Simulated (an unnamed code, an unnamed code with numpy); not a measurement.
# MgO: doping and the phonons, part 3 of 3

Wanted: phonon shifts of MgO against carrier density. The cell was relaxed beforehand at this level; its volume lies 0.5 % over that of the starting entry.

unnamed code; DFT PBEsol, scalar-relativistic, plane waves, PAW.

So far. Step 9 (Ground state, charge 0 e/cell): At this level the gap is 3.36 eV on the k-mesh of the self-consistent run, which can miss the band edges. The relaxed cell has a = 3.303, c = 5.022 Å (conventional setting).

## Step 14: Phonons, charge 0.24 e/cell

Contents of input.yaml:

```yaml
crystal:
  lattice:
    - [3.3026049124, -2.882e-07, 0.0]
    - [-1.6513022066, 2.8601398969, 0.0]
    - [0.0, 0.0, 5.0215876258]
  atoms:
    - { symbol: Mg, position: [0.3333333333, 0.6666666667, 0.0037979953] }
    - { symbol: Mg, position: [0.6666666667, 0.3333333333, 0.5037979953] }
    - { symbol: O, position: [0.3333333333, 0.6666666667, 0.4008020047] }
    - { symbol: O, position: [0.6666666667, 0.3333333333, 0.9008020047] }
total_charge: 0.24
kpoints:
  mp_grid: { grid: [12, 12, 8] }
hamiltonian:
  xc: pbesol
scf:
  occupations: { method: fermi_dirac, width: 0.1 }
  n_extra_bands: 10
output:
  eigenvalues: true
phonons:
  method: dfpt
```

The run is started by

```bash
$ dft run input.yaml --threads 4 --pin off --max-ram 8192MiB --backend cpu --events-out ev --progress --plain --runs-dir out
```

Numbers of over 12 decimals in the logs are rounded to 6 here.

The log of the run:

```text
[...]
Crystal: 4 atoms, lattice volume = 47.433 Å³
Basis set: ecut = 420 eV, 929 PW (Γ), exchange–correlation on 48×48×72 points (8 copies of the dense FFT grid, shifted against one another)
Bands: 26, of which v1, the nominal top of the filled ones, is band 16 counted from 1 (15 counted from 0)
Symmetry: 12 space group operations
k-points: 320 of 1152 (irreducible under 2 space group operations, time reversal used)
[...]
k-point 1: bands = [... 12 lower, 4.0161, 4.3086, 4.3086, 4.4377, 8.5621, 13.0342, 15.3676, 19.0495, ... 6 higher]
  k-point 2: bands = [... 12 lower, 4.0494, 4.0494, 4.2728, 4.2728, 9.1682, 12.3686, 16.0868, 19.0970, ... 6 higher]
  k-point 319: bands = [... 12 lower, 3.1605, 3.1605, 4.2380, 4.2380, 12.7192, 12.7192, 15.3117, 15.3117, ... 6 higher]
[...]
ASR residual: 3.580e-5 → 0.000e0 eV/Å²; symmetrization residual: 1.949e-5 eV/Å²
  ASR residual per site (eV/Å²): 3.32e-5 3.32e-5 3.58e-5 3.58e-5
[...]
[key lines of the parts left out:]
SCF converged after 8 iterations
Free energy (F): -4952.414280 eV
Fermi energy:    4.524930 eV
```

Run time: 66 s. Hardware: 4 threads of Arm Neoverse N1, shared host; peak memory 1.1 GiB.

## Step 15: Self-consistent run, charge 0.6 e/cell

input.yaml, as its differences from that of step 14:

```diff
@@ -10,3 +10,3 @@
     - { symbol: O, position: [0.6666666667, 0.3333333333, 0.9008020047] }
-total_charge: 0.24
+total_charge: 0.6
 kpoints:
@@ -19,4 +19,5 @@
 output:
+  forces: true
+  stress: true
   eigenvalues: true
-phonons:
-  method: dfpt
+  populations: true
```

The log of the run:

```text
[...]
Crystal: 4 atoms, lattice volume = 47.433 Å³
Basis set: ecut = 420 eV, 929 PW (Γ), exchange–correlation on 48×48×72 points (8 copies of the dense FFT grid, shifted against one another)
Bands: 26, of which v1, the nominal top of the filled ones, is band 16 counted from 1 (15 counted from 0)
Symmetry: 12 space group operations
[...]
k-points: 95 of 1152 (time reversal used)
[...]
k-point 2: bands = [... 12 lower, 3.8162, 3.8162, 4.0310, 4.0310, 9.2561, 12.4513, 16.1927, 19.2816, ... 6 higher]
  k-point 94: bands = [... 12 lower, 2.5635, 2.5635, 4.0485, 4.0485, 13.4236, 13.4236, 14.8433, 14.8433, ... 6 higher]
--- Löwdin populations: 4 sites ---
  site symbol       q [e]
     0     Mg      8.4273
     1     Mg      8.4273
     2      O      7.1682
     3      O      7.1682
  spilling = 0.006655 (of n_electrons = 31.400000)
[key lines of the parts left out:]
SCF converged after 7 iterations
Free energy (F): -4953.971137 eV
Fermi energy:    4.140653 eV
P = ⅓ Tr σ = 11.1326 GPa (111.326 kbar)
```

Run time: 5.3 s. Hardware: 4 threads; peak memory 0.42 GiB.

The largest force, 0.14 eV/Å, shows that the atoms would still move at this level, mesh and basis.

## Step 16: Phonons, charge 0.6 e/cell

input.yaml, as its differences from that of step 15:

```diff
@@ -19,5 +19,4 @@
 output:
-  forces: true
-  stress: true
   eigenvalues: true
-  populations: true
+phonons:
+  method: dfpt
```

The log of the run:

```text
[...]
Crystal: 4 atoms, lattice volume = 47.433 Å³
Basis set: ecut = 420 eV, 929 PW (Γ), exchange–correlation on 48×48×72 points (8 copies of the dense FFT grid, shifted against one another)
Bands: 26, of which v1, the nominal top of the filled ones, is band 16 counted from 1 (15 counted from 0)
Symmetry: 12 space group operations
k-points: 320 of 1152 (irreducible under 2 space group operations, time reversal used)
[...]
k-point 1: bands = [... 12 lower, 3.7841, 4.0652, 4.0652, 4.1657, 8.6817, 13.1470, 15.4373, 19.2349, ... 6 higher]
  k-point 2: bands = [... 12 lower, 3.8161, 3.8161, 4.0309, 4.0309, 9.2562, 12.4514, 16.1927, 19.2817, ... 6 higher]
  k-point 319: bands = [... 12 lower, 2.9887, 2.9887, 3.9799, 3.9799, 12.8426, 12.8426, 15.4174, 15.4174, ... 6 higher]
[...]
ASR residual: 8.427e-5 → 0.000e0 eV/Å²; symmetrization residual: 1.878e-5 eV/Å²
  ASR residual per site (eV/Å²): 8.43e-5 8.43e-5 7.04e-5 7.04e-5
[...]
[key lines of the parts left out:]
SCF converged after 10 iterations
Free energy (F): -4953.971137 eV
Fermi energy:    4.140543 eV
```

It took 66 s on 4 threads; peak memory 1.1 GiB; 4.3 min of CPU time.

## Step 17: The series

This step: DFT PBEsol, scalar-relativistic, plane waves, PAW (unnamed code with numpy post-processing).

At the cell of the ground state; adiabatic phonons, no LO-TO term. Series, by row:

```csv
cell charge x on a uniform background (positive: holes) (e/cell),carriers (cm^-3),pressure change (GPa),gap between the band sets (eV),Fermi level - valence top (eV),largest force component (eV/Å),highest Γ mode (cm⁻¹),lowest optical Γ mode (cm⁻¹),lowest mode off Γ (cm⁻¹)
-0.6,1.26e22,1.383,3.01,5.997,0.0219,498.6,173.2,-
-0.24,5.06e21,0.452,3.206,5.21,0.0084,511.8,183.3,-
-0.08,1.69e21,0.103,3.307,4.444,0.0024,517.5,188.1,-
0,0,0,3.358,-,0,520.4,190.7,-
0.08,1.69e21,1.449,3.461,-0.0157,0.0318,518.5,184.1,-
0.24,5.06e21,4.394,3.659,-0.1315,0.078,516.4,171.4,-
0.6,1.26e22,11.13,4.092,-0.2211,0.1442,514.2,144.7,-
```

The frequency by cell charge x on a uniform background (positive: holes):

```csv
cell charge x on a uniform background (positive: holes) (e/cell),highest Γ mode (cm⁻¹),lowest optical Γ mode (cm⁻¹)
-0.600,499,173
-0.240,512,183
-0.080,518,188
0.000,520,191
0.080,518,184
0.240,516,171
0.600,514,145
```

## Step 18: Results

```
cell charge x on a uniform background (positive: holes) (e/cell), first and last : -0.6 and 0.6
pressure change (GPa), first and last                                            : 1.383 and 11.13
gap between the band sets (eV), first and last                                   : 3.010 and 4.092
Fermi level - valence top (eV), first and last                                   : 5.997 and -0.2211
largest force component (eV/Å), first and last                                   : 0.0219 and 0.1442
highest Γ mode (cm⁻¹), first and last                                            : 498.6 and 514.2
lowest optical Γ mode (cm⁻¹), first and last                                     : 173.2 and 144.7
```

With electrons at 1.3e22 cm⁻³ the highest zone-centre frequency falls by 4.2 %. With holes at 1.3e22 cm⁻³ the highest zone-centre frequency falls by 1.2 %. The highest zone-centre frequency goes from 520 to 514 cm⁻¹ at the last point. Frequencies are ranked by size, not followed by pattern, so where modes cross a single mode can soften far more than these figures show. In the members of the series only the zone centre was solved for the phonons. The ions stay at the places of the neutral crystal. The added charge is neutralised by a uniform background, so no dopant atoms are present, and the pressure of such a cell depends on that convention.

[Launcher and loader lines and one remark on files are left out of these logs.]

[Logs are printed without paths, hosts, clocks, repeated set-up lines and the standing remarks that a program may print on its own settings, such as how far it seeks lower states.]

[Hosts, paths, dates, database ids (printed as entryN), source tags and the programs' standing remarks are cut or masked in the printed files.]
